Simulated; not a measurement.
# AlN (P6_3mc): V_N, q = +1

How does the lattice of AlN (P6_3mc) respond to V_N at charge +1, and which states lie at the filling edge? The model is a cell of 128 host atoms with 1 N taken out.

Main program and level: unnamed code; plane-wave PAW DFT, PBEsol and HSE06; relaxation and single points of a defect supercell at fixed charge in a uniform background.

### 1. Starting point

The cell holds 127 atoms: 64 Al and 63 N. Cell: a = 14.686 Å, b = 14.686 Å, c = 11.753 Å, α = 125.1°, β = 125.1°, γ = 94.5°. It derives from AlN (space group P6_3mc). Nearest the centre at fractional (0.554, 0.637, 0.750): Al117 at 1.89 Å, Al102 at 1.89 Å, Al55 at 1.89 Å, Al51 at 1.90 Å, N126 at 3.07 Å, N94 at 3.07 Å, N124 at 3.07 Å, N112 at 3.07 Å. The cell carries charge +1.

Screening for the image-charge correction: ε∞ = (4.49, 4.49, 4.72), ε0 = (8.15, 8.15, 9.65), computed on the host (DFPT, PBEsol, on the r2SCAN cell), and a cell off the functional's own equilibrium shifts the ionic part.

The cell's shortest repeat is 11.8 Å.

### 2. Geometry, PBEsol

Each atom starts 0.04 Å or so off its site in a random direction: a symmetric start keeps its symmetry, and would miss off-centre moves and Jahn–Teller distortions. Forces are taken at one point at (¼, ¼, ¼). The cell holds 1 electron fewer than the neutral one, with a uniform background that keeps it neutral on the whole.

Input file qp1.relax/input.yaml:

```yaml
crystal:
  lattice:
    - [-4.670411, 2.69646299, 4.98367666]
    - [4.670411, -2.69646299, 4.98367666]
    - [1.55680363, 2.69646305, -4.98367666]
  atoms:
    - { symbol: Al, position: [0.416184, 0.08285, 0.0] }
    - { symbol: Al, position: [0.416184, 0.58285, 0.5] }
    - { symbol: Al, position: [0.916184, 0.08285, 0.5] }
    - { symbol: Al, position: [0.916184, 0.58285, 0.0] }
    - { symbol: Al, position: [0.33285, 0.166184, 0.5] }
    - { symbol: Al, position: [0.33285, 0.666184, 0.0] }
    - { symbol: Al, position: [0.83285, 0.166184, 0.0] }
    - { symbol: Al, position: [0.83285, 0.666184, 0.5] }
    - { symbol: "N", position: [0.10715, 0.273816, 0.5] }
    - { symbol: "N", position: [0.10715, 0.773816, 0.0] }
    - { symbol: "N", position: [0.60715, 0.273816, 0.0] }
    - { symbol: "N", position: [0.60715, 0.773816, 0.5] }
    - { symbol: "N", position: [0.023816, 0.35715, 0.0] }
    - { symbol: "N", position: [0.023816, 0.85715, 0.5] }
    - { symbol: "N", position: [0.523816, 0.35715, 0.5] }
    - { symbol: "N", position: [0.523816, 0.85715, 0.0] }
  supercell: [2, 2, 2]
  defects: [{ vacancy: 120 }]
total_charge: 1
basis:
  ecutwfc: 420
  xc_grid: 2
hamiltonian:
  xc: pbesol
  pseudopotentials: { kind: paw, paw: { folder: soft_1 }, xc_functional: pbe }
kpoints:
  mp_grid: { grid: [1, 1, 1], shift: [0.25, 0.25, 0.25] }
scf:
  occupations: { method: fixed }
  max_iter: 60
output:
  forces: true
  charged_corrections:
    epsilon: [4.49, 4.49, 4.72]
    static_epsilon: [8.15, 8.15, 9.65]
    defect_position: [0.553575, 0.636908, 0.75]
relax:
  f_tol: 0.02
  max_steps: 60
  random_displacement: { amplitude: 0.04, seed: 7696 }
checkpoint:
  write: "../qp1.relax.run"
  compress: false
  write_wavefunctions: true
  write_every: 100000
```

Run with:

```sh
dft run input.yaml --threads 8 --pin off --max-ram 18841MiB --backend cpu --events-out ev --progress --plain --runs-dir out
```

Numbers of over 12 decimals in the logs are rounded to 6 here.

Output:

```text
[... repeated set-up lines and file paths are left out, and long positions are rounded to six places ...]
Engine: dft, aarch64-unknown-linux-gnu
Pseudopotentials: kind: paw
Pseudopotential: Al, paw, valence charge 3, recommended cutoff 420 eV (normal), soft_1/Al.paw
Pseudopotential: N, paw, valence charge 5, recommended cutoff 420 eV (normal), soft_1/N.paw
Functional definition: PBEsol
  exchange = pbesol_x
  correlation = pbesol_c
Crystal: 127 atoms, lattice volume = 1338.931 Å³
Basis set: ecut = 420 eV, 26161 PW (Γ), exchange–correlation on 200×200×160 points (8 copies of the dense FFT grid, shifted against one another)
Bands: 380, of which v1, the nominal top of the filled ones, is band 253 counted from 1 (252 counted from 0)
Symmetry: 1 space group operations
k-points: 1
Non-local potential: Al, projectors of the file, l = 0: 2, l = 1: 2, l = 2: 1
Non-local potential: N, projectors of the file, l = 0: 2, l = 1: 2, l = 2: 1
PAW form: soft (Blöchl's): semilocal exchange-correlation on the pseudo side does not see the compensation charge
PAW frozen core: Al, regenerated for the run's functional, and the local potential with it (the file was generated under x = pbe(κ = 0.804, μ = 0.219515), c = pbe(β = 0.066725))
PAW frozen core: N, regenerated for the run's functional, and the local potential with it (the file was generated under x = pbe(κ = 0.804, μ = 0.219515), c = pbe(β = 0.066725))
PAW one-centre angular grid: Al, 110 points (default); XC on 64 Gauss nodes
PAW one-centre angular grid: N, 110 points (default); XC on 64 Gauss nodes
Initial density: superposition of atomic densities (chi_scale 0.1, normalization cell, long waves kept (reshape's long-wave potential 0.19 eV rms))
Initial wavefunctions: pseudopotential atomic-orbital guess
Functional: x = pbesol(κ = 0.804, μ = 0.123457), c = pbesol(β = 0.046)
SCF iter   1: F=—  HF=-57694.367293 eV  |F-HF|=—  |Δ(HF+E_count)|=         —  Δρ=1.32e-1  dr2=2.88e2  ethr=3.10e-3  ⟨swp⟩=5.0  Hψ=1192  notcnv=0  defer=124
preconditioner: auto → Resta (q_TF=auto, 2.320 Å⁻¹)  ε∞=3.6  [insulator: Δε(μ)=3.845 eV  Ē_g=14.126 eV  n_scr=288 (ndim 8)  ℏωp=22.8 eV  f_vac=0.000  ε∞_Penn≈3.6]
SCF iter   2: F=—  HF=-57610.175190 eV  |F-HF|=—  |Δ(HF+E_count)|=    8.42e1  Δρ=4.52e-2  dr2=1.51e1  ethr=3.10e-3  ⟨swp⟩=4.0  Hψ=832  notcnv=0  defer=124
SCF iter   3: F=—  HF=-57606.610535 eV  |F-HF|=—  |Δ(HF+E_count)|=    3.56e0  Δρ=2.29e-2  dr2=4.30e0  ethr=2.99e-3  ⟨swp⟩=1.0  Hψ=388  notcnv=0  defer=124
SCF iter   4: F=—  HF=-57605.681463 eV  |F-HF|=—  |Δ(HF+E_count)|=   9.29e-1  Δρ=2.01e-3  dr2=4.53e-2  ethr=8.50e-4  ⟨swp⟩=2.0  Hψ=264  notcnv=0  defer=125
SCF iter   5: F=—  HF=-57605.683492 eV  |F-HF|=—  |Δ(HF+E_count)|=   2.03e-3  Δρ=1.29e-3  dr2=2.23e-2  ethr=8.96e-6  ⟨swp⟩=3.0  Hψ=518  notcnv=0  defer=125
SCF iter   6: F=—  HF=-57605.680840 eV  |F-HF|=—  |Δ(HF+E_count)|=   2.65e-3  Δρ=2.75e-4  dr2=1.00e-3  ethr=4.42e-6  ⟨swp⟩=2.0  Hψ=493  notcnv=0  defer=125
SCF iter   7: F=—  HF=-57605.681384 eV  |F-HF|=—  |Δ(HF+E_count)|=   5.44e-4  Δρ=1.39e-4  dr2=2.62e-4  ethr=1.98e-7  ⟨swp⟩=2.0  Hψ=610  notcnv=0  defer=124
SCF iter   8: F=-57605.681330 eV  HF=-57605.681331 eV  |F-HF|=6.15e-7  |Δ(HF+E_count)|=   5.35e-5  Δρ=1.96e-5  dr2=4.14e-6  ethr=1.98e-9  ⟨swp⟩=2.0  Hψ=1149  notcnv=0
SCF 1 converged in 8 iterations: F = -57605.681330 eV  dr2 = 4.14e-6
  greatest PAW one-centre occupation: 0.791 electrons in one spin orbital (limit 2), on the N atom at site 111 (counted from 0), in its partial waves of l = 0
relax step   1: F+E_penalty+E_count = -57605.68133003 eV  Δ(F+E_penalty+E_count) = +0.000e0 eV  max|allowed force component| = 1.467e0 eV/Å  Δτ_max = 0.0000 Å  (8 SCF iters, dr2 threshold 1.00e-5 eV, accepted)
[... the SCF cycles and remarks between the steps are left out from here to the last step ...]
relax step   2: F+E_penalty+E_count = -57607.27265473 eV  Δ(F+E_penalty+E_count) = -1.591e0 eV  max|allowed force component| = 8.225e-1 eV/Å  Δτ_max = 0.1033 Å  (6 SCF iters, dr2 threshold 1.00e-4 eV, accepted)
relax step   3: F+E_penalty+E_count = -57607.93663190 eV  Δ(F+E_penalty+E_count) = -6.640e-1 eV  max|allowed force component| = 8.125e-2 eV/Å  Δτ_max = 0.0464 Å  (5 SCF iters, dr2 threshold 4.23e-5 eV, accepted)
relax step   4: F+E_penalty+E_count = -57607.93938380 eV  Δ(F+E_penalty+E_count) = -2.752e-3 eV  max|allowed force component| = 2.281e-2 eV/Å  Δτ_max = 0.0078 Å  (5 SCF iters, dr2 threshold 4.13e-7 eV, accepted)
SCF iter   1: F=—  HF=-57607.939083 eV  |F-HF|=—  |Δ(HF+E_count)|=         —  Δρ=7.21e-5  dr2=1.21e-4  ethr=2.84e-7  ⟨swp⟩=4.0  Hψ=709  notcnv=0  defer=125
SCF iter   2: F=—  HF=-57607.939052 eV  |F-HF|=—  |Δ(HF+E_count)|=   3.04e-5  Δρ=3.59e-5  dr2=2.57e-5  ethr=2.39e-8  ⟨swp⟩=2.0  Hψ=389  notcnv=0  defer=118
SCF iter   3: F=—  HF=-57607.939488 eV  |F-HF|=—  |Δ(HF+E_count)|=   4.36e-4  Δρ=1.20e-5  dr2=1.81e-6  ethr=5.08e-9  ⟨swp⟩=2.0  Hψ=452  notcnv=0  defer=118
SCF iter   4: F=—  HF=-57607.939488 eV  |F-HF|=—  |Δ(HF+E_count)|=   4.00e-7  Δρ=3.85e-6  dr2=1.96e-7  ethr=3.58e-10  ⟨swp⟩=2.0  Hψ=515  notcnv=0  defer=118
SCF iter   5: F=-57607.939488 eV  HF=-57607.939488 eV  |F-HF|=5.47e-9  |Δ(HF+E_count)|=   3.36e-8  Δρ=8.84e-7  dr2=1.21e-8  ethr=1.98e-11  ⟨swp⟩=3.0  Hψ=890  notcnv=0
SCF 5 converged in 5 iterations: F = -57607.939488 eV  dr2 = 1.21e-8
relax step   5: F+E_penalty+E_count = -57607.93948781 eV  Δ(F+E_penalty+E_count) = -1.040e-4 eV  max|allowed force component| = 7.120e-3 eV/Å  Δτ_max = 0.0019 Å  (5 SCF iters, accepted)
NSCF: frozen V_eff on 1 k-points
the band table was solved once a step of the walk had ended and its energy, with any forces and stress, was formed, with the checks that follow a solve (1914 applications of the Hamiltonian). They found nothing against the state; [...]
SCF converged after 5 iterations
Free energy (F): -57607.939488 eV
Harris-Foulkes:  -57607.939488 eV  (|F-HF|=5.47e-9)
Internal energy: -57607.939488 eV  (E = F + TS)
E sigma→0 (E₀):  -57607.939488 eV
Fermi energy:    7.272849 eV
--- Per-component energies (eV) ---
  E_band       = 876.257947
  E_kinetic    = 9830.304066
  E_local      = -13474.432438  (includes V_loc(G=0)·N_el)
  E_nonlocal   = 2833.241724
  E_hartree    = 4966.157232
  E_xc         = -6199.359012
  E_vxc        = -6724.105124  (∫ρ·V_xc dr)
  E_paw        = -37018.014258  (= ΣΔE_a)
  E_vpaw       = -1521.115529  (= ΣTr[D̂ρ^β])
  E_aug_tail   = 0.052811  (compensation charges beyond the density's cutoff)
  E_ewald      = -18548.884737
  E_core_change = 2.995125  (= ΣΔE_core)
  E_smearing   = -0.000000  (= −TS)
  E_closure    = 0.000000  (closes the sum)
  E_deformation_potential = 17.062513  (in the stress; not in F)
  Σ components = -57607.939488   (vs F -57607.939488, Δ=0.00e0)
--- Forces (eV/Å), atoms counted from 1 ---
  atom   1  Al     0.00351130     0.00048672    -0.00002352
  atom   2  Al     0.00155762     0.00073808     0.00232950
  [... 29 atoms left out ...]
  atom  32  N     -0.00164741    -0.00010392    -0.00136613
  [... 18 atoms left out ...]
  atom  51  Al     0.00109048     0.00058561    -0.00071212
  [... 3 atoms left out ...]
  atom  55  Al    -0.00142417    -0.00012757     0.00066637
  [... 38 atoms left out ...]
  atom  94  N     -0.00218343     0.00009458    -0.00086109
  [... 7 atoms left out ...]
  atom 102  Al    -0.00422335    -0.00217998     0.00142064
  [... 6 atoms left out ...]
  atom 109  N     -0.00234345    -0.00109968    -0.00105322
  [... 2 atoms left out ...]
  atom 112  N     -0.00233221    -0.00065035    -0.00021805
  [... 4 atoms left out ...]
  atom 117  Al     0.00067482    -0.00243745     0.00197295
  [... 6 atoms left out ...]
  atom 124  N     -0.00244285    -0.00194932    -0.00013180
  [... 1 atom left out ...]
  atom 126  N     -0.00365704     0.00019864    -0.00074868
  [... 1 atom left out ...]
  max |Σ_I F_I| component: 6.44e-5 eV/Å
--- Charged-cell corrections in eV (Makov–Payne, q = +1.000 e, ε = [8.150, 8.150, 9.650]) ---
  F (periodic)     = -57607.939488  (uncorrected; the corrections below are reported, never added to it)
  E_corr1          = +0.217927  (monopole, q²α_M/2ε̄L, of the cell on which ε is isotropic)
  F Makov-Payne    = -57607.721561  (F + E_corr1; no measured alignment; for a localised charge, not one spread in a band: unchecked)
  no potential alignment in this run, which stands beside a crystal: run the host's input off dft write-host-input, and read the two finished runs by dft place-levels (neither reads a slab, a wire or a sheet, whose cell leaves a vacuum)
--- Band table (eV) ---
  k-point 0: bands = ["-7.9042", "-7.8778", "-7.5409", "-7.5061", [... 372 left out ...] "16.8767", "16.9250", "16.9539", "16.9741"]
--- Relaxed structure (5 steps of the walk, 5 accepted, 0 SCFs on fresh bases) ---
  F+E_penalty+E_count = -57607.93948781 eV   max|allowed force component| = 7.120e-3 eV/Å
  atoms:
    - { symbol: Al, position: [0.208154, 0.041098, -0.000523] }
    - { symbol: Al, position: [0.207639, 0.290155, 0.248502] }
    [... 29 atoms left out ...]
    - { symbol: N, position: [0.262794, 0.429180, 0.499843] }
    [... 18 atoms left out ...]
    - { symbol: Al, position: [0.453981, 0.537213, 0.749979] }
    [... 3 atoms left out ...]
    - { symbol: Al, position: [0.413222, 0.581660, 0.494350] }
    [... 38 atoms left out ...]
    - { symbol: N, position: [0.512977, 0.429404, 0.749976] }
    [... 7 atoms left out ...]
    - { symbol: Al, position: [0.668879, 0.837323, 0.005652] }
    [... 6 atoms left out ...]
    - { symbol: N, position: [0.512944, 0.679328, 0.000145] }
    [... 2 atoms left out ...]
    - { symbol: N, position: [0.760973, 0.926922, -0.001445] }
    [... 4 atoms left out ...]
    - { symbol: Al, position: [0.668817, 0.581368, 0.749958] }
    [... 6 atoms left out ...]
    - { symbol: N, position: [0.512431, 0.678377, 0.501478] }
    [... 1 atom left out ...]
    - { symbol: N, position: [0.760724, 0.678223, 0.749992] }
    [... 1 atom left out ...]
```

Wall time 73 s (8 threads of Arm Neoverse V1, shared host); peak memory 3.1 GiB.

Step by step:

| step | energy less that of the first step (eV) | largest force component (eV/Å) |
| --- | --- | --- |
| 1 | 0.0000 | 1.4675 |
| 2 | -1.5913 | 0.8225 |
| 3 | -2.2553 | 0.0812 |
| 4 | -2.2581 | 0.0228 |
| 5 | -2.2582 | 0.0071 |

The atoms that moved most (Å, from the sites as typed, ahead of the random displacement, the mean shift of all atoms taken out):

| atom | dx | dy | dz | length |
| --- | --- | --- | --- | --- |
| Al51 | 0.001 | 0.000 | -0.085 | 0.085 |
| Al117 | -0.037 | 0.021 | 0.005 | 0.043 |
| Al102 | 0.036 | 0.020 | 0.008 | 0.042 |
| Al55 | 0.001 | -0.041 | 0.008 | 0.042 |
| N126 | 0.010 | -0.005 | -0.017 | 0.020 |
| N124 | 0.000 | 0.011 | -0.013 | 0.017 |
| N94 | 0.000 | 0.000 | 0.017 | 0.017 |
| N112 | -0.009 | -0.005 | -0.013 | 0.017 |

The largest force component ends at 0.0071 eV/Å, within the tolerance of 0.02 eV/Å. The energy fell by 2.26 eV, counted from the randomly displaced start.

Neighbours of the ideal centre at the end:

| atom | distance (Å) |
| --- | --- |
| Al55 | 1.933 |
| Al102 | 1.933 |
| Al117 | 1.936 |
| Al51 | 1.986 |
| N126 | 3.055 |
| N124 | 3.056 |
| N112 | 3.057 |
| N94 | 3.059 |
| N109 | 3.059 |
| N32 | 3.059 |
| Al114 | 3.093 |
| N106 | 3.102 |
| N59 | 3.103 |
| N108 | 3.103 |
| N12 | 3.104 |
| N107 | 3.105 |

### 3. Single point

The energy is taken again at the zone centre alone, on the same structure.

The sampling is now the zone centre alone.

Input file qp1.gamma/input.yaml:

```yaml
crystal:
  checkpoint: "../qp1.relax.run"
  host: checkpoint
total_charge: 1
basis:
  ecutwfc: 420
  xc_grid: 2
hamiltonian:
  xc: pbesol
  pseudopotentials: { kind: paw, paw: { folder: soft_1 }, xc_functional: pbe }
kpoints:
  mp_grid: { grid: [1, 1, 1] }
scf:
  occupations: { method: fixed }
  max_iter: 60
output:
  forces: true
  charged_corrections:
    epsilon: [4.49, 4.49, 4.72]
    static_epsilon: [8.15, 8.15, 9.65]
    defect_position: [0.553575, 0.636908, 0.75]
  eigenvalues: true
checkpoint:
  read: "../qp1.relax.run"
  write: "../qp1.gamma.run"
  compress: false
  write_wavefunctions: false
  write_every: 100000
```

Output:

```text
[...]
crystal.checkpoint: the structure is that of <dir>, a `relax` run, at its step 5: its result, under pbesol at a charge of 1 e; 127 atoms read, 0 with a starting moment; crystal.structure_sha256 for this input is
[...]
Crystal: 127 atoms, lattice volume = 1338.931 Å³
Basis set: ecut = 420 eV, 26161 PW (Γ), exchange–correlation on 200×200×160 points (8 copies of the dense FFT grid, shifted against one another)
Bands: 380, of which v1, the nominal top of the filled ones, is band 253 counted from 1 (252 counted from 0)
Symmetry: 1 space group operations
[...]
k-points: 1
[...]
iter 1 solved again at ethr=5.20e-6 eV; its pass at ethr=3.10e-3 eV (dr2=2.63e-2 eV) is discarded
[...]
SCF iter   7: F=-57606.792259 eV  HF=-57606.792259 eV  |F-HF|=2.17e-8  |Δ(HF+E_count)|=   8.43e-9  Δρ=1.56e-6  dr2=3.41e-8  ethr=1.98e-11  ⟨swp⟩=20.0  Hψ=2607  notcnv=0
SCF 1 converged in 7 iterations: F = -57606.792259 eV  dr2 = 3.41e-8
[...]
SCF converged after 7 iterations
Free energy (F): -57606.792259 eV
[...]
Internal energy: -57606.792259 eV  (E = F + TS)
E sigma→0 (E₀):  -57606.792259 eV
Fermi energy:    7.106740 eV
[...]
--- Forces (eV/Å), atoms counted from 1 ---
  atom   1  Al    -0.01545534     0.00849442    -0.01661038
  atom   2  Al    -0.01310118     0.01104940    -0.01429366
  [... 29 atoms left out ...]
  atom  32  N     -0.00259238     0.00003011     0.01928532
  [... 18 atoms left out ...]
  atom  51  Al    -0.01088158     0.00751052    -0.03312912
  [... 3 atoms left out ...]
  atom  55  Al    -0.00207491    -0.01481648    -0.00370014
  [... 38 atoms left out ...]
  atom  94  N      0.03771510    -0.02294803     0.00054027
  [... 7 atoms left out ...]
  atom 102  Al     0.00814021     0.00573246    -0.00297197
  [... 6 atoms left out ...]
  atom 109  N     -0.00295936    -0.00033965     0.01957873
  [... 2 atoms left out ...]
  atom 112  N     -0.00381403    -0.00648907     0.02430815
  [... 4 atoms left out ...]
  atom 117  Al    -0.00454058     0.00058033     0.03786546
  [... 6 atoms left out ...]
  atom 124  N      0.00188457     0.00223819     0.02433986
  [... 1 atom left out ...]
  atom 126  N      0.02522359    -0.01647115     0.02351015
  [... 1 atom left out ...]
  max |Σ_I F_I| component: 1.43e-5 eV/Å
[...]
F Makov-Payne    = n/a  (the rows are of the electrons' constant alone; dft place-levels tells what screens the charge)
[...]
--- Band table (eV) ---
[...]
```

It took 10 s on 8 threads; peak memory 1.9 GiB.

In the SCF lines HF is the Harris–Foulkes energy and dr2 the Hartree energy of the density residual, in eV; the loop may stop once dr2 is under the threshold and the program's other checks hold. Hψ counts applications of the Hamiltonian.

Under PBEsol at the zone centre alone the largest force component on this structure is 0.05 eV/Å. Filled and empty levels lie 3.83 eV apart.

(Continued in part 2 of 2.)

[Logs are printed without paths, hosts, clocks, repeated set-up lines and the standing remarks that a program may print on its own settings, such as how far it seeks lower states.]

[Hosts, paths, dates, database ids (printed as entryN), source tags and the programs' standing remarks are cut or masked in the printed files.]

[A defect's name tells the site on which it was built; relaxed atoms can leave that site.]

[For some hosts the program warned that the k-mesh of the response run may be too coarse for force constants and the static dielectric constant; such warnings are not shown here.]
